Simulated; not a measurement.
# The AlAs/GaAs superlattice along [001]: levels across the interface, part 2 of 3

How do the two sides of the AlAs/GaAs superlattice along [001] line up?

DFT, LDA, plane-wave PAW, default files, scalar-relativistic.

So far: Set-up; Layer-resolved bands, DOS and potential.

### 2. Layer-resolved bands, DOS and potential (continued)

Maxima picked by a test of local sharpness, so broad peaks and shoulders can be missing; peaks within 0.45 eV of a curve's cut are left out. Valence peaks, by row:

```
photon energy (eV)  binding energy (eV)  height (% of the maximum within 13 eV)  main shell  its share (%)
              21.2                10.65                                    6.32       Ga 4p          45.95
              21.2                5.451                                   47.56       As 4p          92.44
              21.2                1.701                                     100       As 4p          93.41
              40.8                14.75                                    1246       Ga 3d          99.71
              40.8                10.65                                   78.97       As 4s           55.2
              40.8                5.451                                    71.3       As 4p          47.33
              40.8                2.251                                     100       As 4p          70.18
               100                14.75                                    2995       Ga 3d          99.93
               100                 10.7                                   77.05       As 4s           45.6
               100                6.251                                   24.28       Ga 4s          35.71
               100                5.451                                   30.11       Al 3s          32.45
               100                2.301                                   34.83       As 4p          50.81
              1487                14.75                                   782.8       Ga 3d          99.36
              1487                10.65                                     100       As 4s          81.14
              1487                6.251                                   47.87       As 4p          43.19
              1487                5.451                                   52.42       As 4p          56.47
              1487                2.251                                   75.12       As 4p          81.93
              5950                14.75                                   81.72       Ga 3d          94.04
              5950                10.65                                     100       As 4s           92.1
              5950                6.301                                   37.08       Ga 4s          56.94
              5950                5.501                                   32.89       As 4p          43.78
              5950                2.301                                   38.49       As 4p          77.79
```

The planar mean, electrostatic potential oscillates, so the rows of the table below give means over windows of 1 Å about each position, cut where the curve ends. Its first 14 maxima inside the range that stand out by 2 % of the span (Å: eV): 1.3: -0.205, 2.8: -1.37, 4.2: -0.189, 5.6: -1.38, 7.0: -0.179, 8.3: -1.38, 9.8: -0.120, 10.8: -2.14, 12.6: -0.131, 14.3: -2.17, 15.3: -0.0811, 16.5: -2.18, 18.1: -0.0835, 19.7: -2.14. Its first 14 minima: 0.7: -2.30, 2.1: -2.35, 3.4: -2.33, 4.9: -2.36, 6.2: -2.35, 7.7: -2.35, 9.1: -2.40, 10.5: -2.37, 11.7: -2.40, 13.4: -2.41, 14.5: -2.43, 16.0: -2.42, 17.4: -2.43, 18.9: -2.43.

From the valence-band maximum. The planar mean, electrostatic potential by z; means over each step:

z (Å), planar mean, electrostatic potential (eV) and a bar from the least value:
```
        0      -1.63 #############
        1      -1.31 ###################
        2      -1.66 ############
        3      -1.70 ###########
        4      -1.00 ##########################
        5      -1.82 #########
        6      -1.82 #########
        7      -0.88 ############################
        8      -1.80 #########
        9      -1.82 #########
       10      -0.97 ##########################
       11      -2.20 #
       12      -1.59 ##############
       13      -1.41 #################
       14      -2.22 #
       15      -1.12 #######################
       16      -1.85 ########
       17      -2.24 
       18      -0.80 ##############################
       19      -2.15 ##
       20      -2.08 ###
       21      -0.90 ############################
       22      -1.94 ######
```

The intensity has structure finer than the step of the table below, so its rows give means over 1 eV, whole bins alone (the curve runs from -16.7 to 1.42 eV). Peaks (eV: height): Al K-beta -10.7: 52.8, -2.3: 100.0; Al K-beta, E along x -10.7: 53.3, -2.3: 100; Al K-beta, E along y -10.7: 53.3, -2.3: 100; Al K-beta, E along z -10.7: 51.8, -2.3: 99.1; Al L2,3 -11.1: 26.5, -5.4: 99.8.

Shapes are the site's partial DOS without matrix elements, which overweights lines from ligand s bands. The intensity by emission energy less the core level's binding energy, zero at the valence-band maximum; means over each step; 7 of 15 lines; values in % of the unpolarised maximum:

```csv
emission energy less the core level's binding energy (eV),Al K-beta,"Al K-beta, E along x","Al K-beta, E along y","Al K-beta, E along z","Al L2,3",As K-beta valence,"As K-beta valence, E along x"
-16,0.755,0.759,0.759,0.745,0.188,1.93,1.93
-15,1.23,1.24,1.24,1.21,0.349,2.51,2.52
-14,1.95,1.95,1.95,1.94,0.599,2.90,2.91
-13,4.78,4.74,4.74,4.86,2.85,3.44,3.46
-12,18.6,18.7,18.7,18.4,15.9,4.54,4.56
-11,46.4,46.9,46.9,45.4,24.4,5.77,5.79
-10,30.6,30.8,30.8,30.3,7.96,6.87,6.91
-9,6.82,6.85,6.85,6.76,1.19,9.15,9.21
-8,3.46,3.52,3.52,3.34,0.980,14.8,14.9
-7,5.28,5.69,5.69,4.45,3.94,27.0,27.2
-6,15.2,15.4,15.4,14.8,49.3,43.0,43.3
-5,22.0,21.2,21.2,23.5,71.6,53.6,53.9
-4,40.8,40.8,40.8,40.7,22.0,67.1,67.3
-3,83.2,83.8,83.8,82.2,18.2,88.7,88.9
-2,94.5,95.0,95.0,93.7,12.3,98.5,98.3
-1,52.8,53.0,53.0,52.3,4.38,80.0,79.3
0,12.5,12.6,12.6,12.3,0.687,45.9,45.2
```

Sums over each group's atoms; left-over states aren't shared out by site. Site centres, by row:

| group | element | shell | occupied states | centre of occupied part (eV) | centre up to the window's top (eV) |
| --- | --- | --- | --- | --- | --- |
| AlAs middle | As | 4s | 1.464 | -10.18 | -8.146 |
| AlAs middle | As | 4p | 3.889 | -2.957 | -2.317 |
| AlAs middle | Al | 3s | 0.879 | -6.211 | -2.783 |
| AlAs middle | Al | 3p | 1.717 | -4.785 | -2.028 |
| GaAs middle | As | 4s | 1.465 | -10.15 | -8.059 |
| GaAs middle | As | 4p | 3.527 | -3.147 | -2.199 |
| GaAs middle | Ga | 4s | 1.13 | -6.873 | -3.88 |
| GaAs middle | Ga | 4p | 1.849 | -4.573 | -2.279 |
| GaAs middle | Ga | 3d | 9.986 | -14.66 | -14.65 |
| other atoms | Al | 3s | 2.644 | -6.184 | -2.847 |
| other atoms | Al | 3p | 5.157 | -4.766 | -2.036 |
| other atoms | As | 4s | 8.786 | -10.16 | -8.113 |
| other atoms | As | 4p | 22.25 | -3.042 | -2.265 |
| other atoms | Ga | 4s | 3.384 | -6.888 | -3.879 |
| other atoms | Ga | 4p | 5.538 | -4.586 | -2.274 |
| other atoms | Ga | 3d | 29.96 | -14.67 | -14.67 |

Window up to 3.9 eV. Shell moments, by row:

| element | shell | occupied states an atom | centre of occupied part (eV) | rms width of occupied part (eV) | centre up to the window's top (eV) | rms width up to the window's top (eV) |
| --- | --- | --- | --- | --- | --- | --- |
| Al | 3s | 0.8807 | -6.191 | 2.959 | -2.831 | 4.987 |
| Al | 3p | 1.719 | -4.77 | 3.741 | -2.034 | 4.712 |
| As | 4s | 1.464 | -10.16 | 2.372 | -8.11 | 5.18 |
| As | 4p | 3.709 | -3.043 | 2.06 | -2.263 | 2.778 |
| Ga | 4s | 1.129 | -6.884 | 2.8 | -3.879 | 4.987 |
| Ga | 4p | 1.847 | -4.582 | 3.756 | -2.275 | 4.639 |
| Ga | 3d | 9.986 | -14.67 | 0.7452 | -14.66 | 0.8354 |

Table of broadened DOS, unweighted empty DOS by E, zero at the valence-band maximum; read off at these points:

E (eV), broadened DOS, unweighted empty DOS (states/eV/cell) and a bar:
```
    -0.93        0.0 
    -0.83        0.0 
    -0.63        0.0 
    -0.53        0.0 
    -0.33        0.0 
    -0.23        0.0 
    -0.03        0.0 
     0.07        0.0 
     0.27        0.0 
     0.37        0.0 
     0.47        0.0 
     0.67        0.0 
     0.77        0.0 
     0.97        0.2 #
     1.07        0.4 #
     1.27        1.1 ###
     1.37        1.6 ####
     1.57        2.9 #######
     1.67        3.6 #########
     1.87        5.3 ##############
     1.97        6.3 ################
     2.07        7.3 ###################
     2.27        9.4 ########################
     2.37       10.3 ###########################
     2.57       11.5 ##############################
     2.67       11.5 ##############################
     2.87       10.9 ############################
     2.97       10.4 ###########################
     3.17        9.0 #######################
     3.27        8.3 ######################
```

The spectra weight each projected shell by its atomic cross section (Dirac–Hartree–Slater) and angular factor, for unpolarised light with the analyser at 54.7° from the beam. Broadening, on top of any smearing of the DOS itself: a Gaussian of 0.45 eV and a Lorentzian of 0.1 eV plus 0.03 times the binding energy (full widths), Fermi edge at 300 K. Curves are cut 10 eV under the photon energy, above any shell that the free atom's threshold puts out of reach, or at the lower edge of the window: 11.2 eV at 21.2 eV, 16.7 eV at 40.8 eV, 16.7 eV at 100 eV, 16.7 eV at 1486.7 eV and 16.7 eV at 5950 eV. Dipole terms alone, which is rough above 3 keV; no background, satellites or final-state effects.

Share of each shell in the spectrum's area (%), by photon energy:

```
shell  21.2 eV  40.8 eV  100 eV  1486.7 eV  5950 eV
Al 3s      1.2      2.5     0.5        1.3      2.3
Al 3p      1.1      3.3     0.8        0.3      0.1
As 4s      0.1      4.5     1.9       11.7     40.6
As 4p     91.6     13.8     1.9       17.1     25.5
Ga 4s      0.1      1.4     0.5        2.9      9.6
Ga 4p      5.9      1.2     0.2        1.7      2.4
Ga 3d      0.0     73.4    94.1       64.9     19.5
```

Cross sections used, in Mb an electron:

```
shell  21.2 eV  40.8 eV  100 eV  1486.7 eV  5950 eV
Al 3s     0.15     0.15   0.053     3.5e-4   1.0e-5
Al 3p    0.070     0.10   0.040     4.0e-5   3.1e-7
As 4s   0.0061    0.082   0.057     9.1e-4   5.4e-5
As 4p      1.3     0.10   0.021     5.2e-4   1.3e-5
Ga 4s   0.0091    0.067   0.038     5.8e-4   3.3e-5
Ga 4p     0.35    0.035  0.0097     2.1e-4   5.0e-6
Ga 3d        -     0.40    0.81     0.0015   7.6e-6
```

Regions along c: AlAs middle from 2.8 to 6.9 Å, GaAs middle from 14.0 to 18.0 Å.

States with weight above 0.08 nearest the zero at M of the zone, within the window kept, -6.8 to 4.2 eV (levels that the program groups as degenerate share a row):

```csv
E (eV),"weight, total","weight, AlAs middle","weight, GaAs middle"
-2.50,1.00,0.17,0.13
-2.50,1.00,0.23,0.20
-2.49,2.00,0.38,0.35
1.23,1.00,0.20,0.07
1.26,1.00,0.33,0.14
1.84,2.00,0.31,0.40
2.37,1.00,0.13,0.06
2.43,1.00,0.09,0.08
2.44,1.00,0.30,0.37
2.50,1.00,0.13,0.28
```

States with weight above 0.08 nearest the zero at Γ of the zone, within the window kept, -6.8 to 4.2 eV (levels that the program groups as degenerate share a row):

| E (eV) | weight, total | weight, AlAs middle | weight, GaAs middle |
| --- | --- | --- | --- |
| -1.68 | 2.00 | 0.30 | 0.22 |
| -1.66 | 2.00 | 0.46 | 0.47 |
| -0.75 | 2.00 | 0.73 | 0.32 |
| -0.68 | 2.00 | 0.14 | 0.24 |
| -0.04 | 2.00 | 0.15 | 0.59 |
| 0.00 | 1.00 | 0.15 | 0.21 |
| 0.99 | 1.00 | 0.12 | 0.15 |
| 1.14 | 1.00 | 0.38 | 0.09 |
| 1.35 | 1.00 | 0.07 | 0.21 |
| 1.47 | 1.00 | 0.04 | 0.39 |

The largest force component on a free atom is 0.002 eV/Å, so the atoms are at rest for these settings too.

### 3. An end member: AlAs

System of this step: AlAs. It takes space group I-4m2 (No. 119, tetragonal). Conventional cell: a = 4.003 Å, b = 4.003 Å, c = 5.591 Å, α = 90.00°, β = 90.00°, γ = 90.00°. Nearest to Al lie 4 As at 2.44 Å. As has 4 Al at 2.44 Å nearest. Farther neighbours are not listed.

The pure end member fixes one end of the scale.

input.yaml reads:

```yaml
crystal:
  lattice:
    - [4.0027900669, 0.0, 0.0]
    - [0.0, 4.0027900669, 0.0]
    - [0.0, 0.0, 5.5911844902]
  atoms:
    - { symbol: Al, position: [0.0, 0.0, 0.0] }
    - { symbol: As, position: [0.5, 0.0, 0.25] }
    - { symbol: Al, position: [0.5, 0.5, 0.5] }
    - { symbol: As, position: [0.0, 0.5, 0.75] }
kpoints:
  mp_grid: { grid: [8, 8, 6] }
scf:
  occupations: { method: fermi_dirac, width: 0.02 }
  n_extra_bands: 8
hamiltonian:
  xc: lda
  pseudopotentials: { kind: paw }
output:
  forces: true
  stress: true
  write_potential: true
  volumetric_format: []
  dos:
    projected: true
    de: 0.05
    e_range: [-30, 12]
    nscf_kmesh: { grid: [12, 12, 8] }
```

The run is started by

```bash
> dft run input.yaml --threads 2 --pin off --max-ram 8192MiB --backend cpu --events-out ev --progress --plain --runs-dir out
```

Numbers of over 12 decimals in the logs are rounded to 6 here.

Output:

```text
[...]
Crystal: 4 atoms, lattice volume = 89.584 Å³
Basis set: ecut = 420 eV, 1755 PW (Γ)
Bands: 26, of which v1, the nominal top of the filled ones, is band 18 counted from 1 (17 counted from 0)
Symmetry: 16 space group operations
[...]
k-points: 60 of 384 (time reversal used)
[...]
SCF iter   1: F=—  HF=-10574.982914 eV  |F-HF|=—  |Δ(HF+E_count)|=         —  Δρ=4.00e-3  dr2=7.82e-3  ethr=1.77e-3  ⟨swp⟩=6.4  Hψ=7741  notcnv=0
[...]
SCF iter   6: F=-10574.980499 eV  HF=-10574.980499 eV  |F-HF|=5.50e-9  |Δ(HF+E_count)|=   8.16e-8  Δρ=3.17e-6  dr2=6.11e-9  ethr=2.78e-10  ⟨swp⟩=11.1  Hψ=8948  notcnv=0
SCF 1 converged in 6 iterations: F = -10574.980499 eV  dr2 = 6.11e-9
[...]
NSCF: frozen V_eff on 140 k-points
SCF converged after 6 iterations
Free energy (F): -10574.980499 eV
[...]
Internal energy: -10574.980499 eV  (E = F + TS)
E sigma→0 (E₀):  -10574.980499 eV
Fermi energy:    6.922169 eV
[...]
--- Stress (GPa, compression-positive) ---
       -0.553997       0.000000       0.000000
        0.000000      -0.553997       0.000000
        0.000000       0.000000       0.093061
  P = ⅓ Tr σ = -0.3383 GPa (-3.383 kbar)
--- Band table (eV; the first three rows and the last of 60) ---
  k-point 0: bands = [... 14 lower, 4.0069, 6.2364, 6.2364, 6.2954, 7.5482, 8.2014, 8.3924, 10.5329, ... 4 higher]
  k-point 1: bands = [... 14 lower, 4.1063, 5.4920, 5.9830, 5.9830, 7.7037, 8.5780, 9.0486, 10.1866, ... 4 higher]
  k-point 2: bands = [... 14 lower, 4.3980, 4.3980, 5.4318, 5.4318, 8.1267, 9.1427, 9.4679, 10.1420, ... 4 higher]
  k-point 59: bands = [... 14 lower, 3.0174, 3.0174, 3.3854, 3.3854, 10.5964, 10.5964, 11.9851, 11.9851, ... 4 higher]
```

It took 22 s on 2 threads of Intel Xeon at 2.80GHz (Skylake/Cascade Lake), shared host; peak memory 0.44 GiB.

Numbers from this step:

```
free energy                                    : -10574.9805 eV
Fermi energy                                   : 6.922 eV
symmetry operations                            : 16
pressure                                       : -0.3383 GPa
gap on the k-mesh                              : 1.253 eV
share of occupied states in no projected shell : 0.0062 of the occupied states in the window
```

From the valence-band maximum. Table of planar mean, electrostatic potential by z:

z (Å), planar mean, electrostatic potential (eV) and a bar from the least value:
```
     0.00      -1.09 ##############
     0.14      -1.15 #############
     0.28      -1.30 ###########
     0.42      -1.58 #######
     0.56      -1.93 ##
     0.70      -2.08 
     0.84      -1.81 ####
     0.98      -1.25 ###########
     1.12      -0.61 ####################
     1.26      -0.10 ###########################
     1.54      -0.10 ###########################
     1.68      -0.61 ####################
     1.82      -1.25 ###########
     1.96      -1.81 ####
     2.10      -2.08 
     2.24      -1.93 ##
     2.38      -1.58 #######
     2.52      -1.30 ###########
     2.66      -1.15 #############
     2.80      -1.09 ##############
     2.94      -1.15 #############
     3.08      -1.30 ###########
     3.21      -1.58 #######
     3.35      -1.93 ##
     3.49      -2.08 
     3.63      -1.81 ####
     3.77      -1.25 ###########
     3.91      -0.61 ####################
     4.19       0.10 ##############################
     4.33      -0.10 ###########################
     4.47      -0.61 ####################
     4.61      -1.25 ###########
     4.75      -1.81 ####
     4.89      -2.08 
     5.03      -1.93 ##
     5.17      -1.58 #######
     5.31      -1.30 ###########
     5.45      -1.15 #############
```

The spectra weight each projected shell by its atomic cross section (Dirac–Hartree–Slater) and angular factor, for unpolarised light with the analyser at 54.7° from the beam. Broadening, on top of any smearing of the DOS itself: a Gaussian of 0.2 eV and a Lorentzian of 0.2 eV plus 0 times the binding energy (full widths), Fermi edge at 77 K. Curves are cut 10 eV under the photon energy, above any shell that the free atom's threshold puts out of reach, or at the lower edge of the window: 11.2 eV at 21.2 eV, 13.5 eV at 100 eV, 13.5 eV at 1486.7 eV and 13.5 eV at 8047.8 eV. Dipole terms alone, which is rough above 3 keV; no background, satellites or final-state effects.

Share of each shell in the spectrum's area (%), by photon energy:

```
shell  21.2 eV  100 eV  1486.7 eV  8047.8 eV
Al 3s      2.4    16.5        8.2        5.8
Al 3p      2.2    24.3        1.8        0.3
As 4s      0.2    29.5       35.7       61.7
As 4p     95.2    29.7       54.4       32.2
```

[end of part 2 of 3]

[Logs are printed without paths, hosts, clocks, repeated set-up lines and the standing remarks that a program may print on its own settings, such as how far it seeks lower states.]

[Hosts, paths, dates, database ids (printed as entryN), source tags and the programs' standing remarks are cut or masked in the printed files.]

[Maps of the electrostatic potential energy from the program leave out the sawtooth potential of an applied field or a dipole correction, so their vacuum need not be flat; work functions include it.]
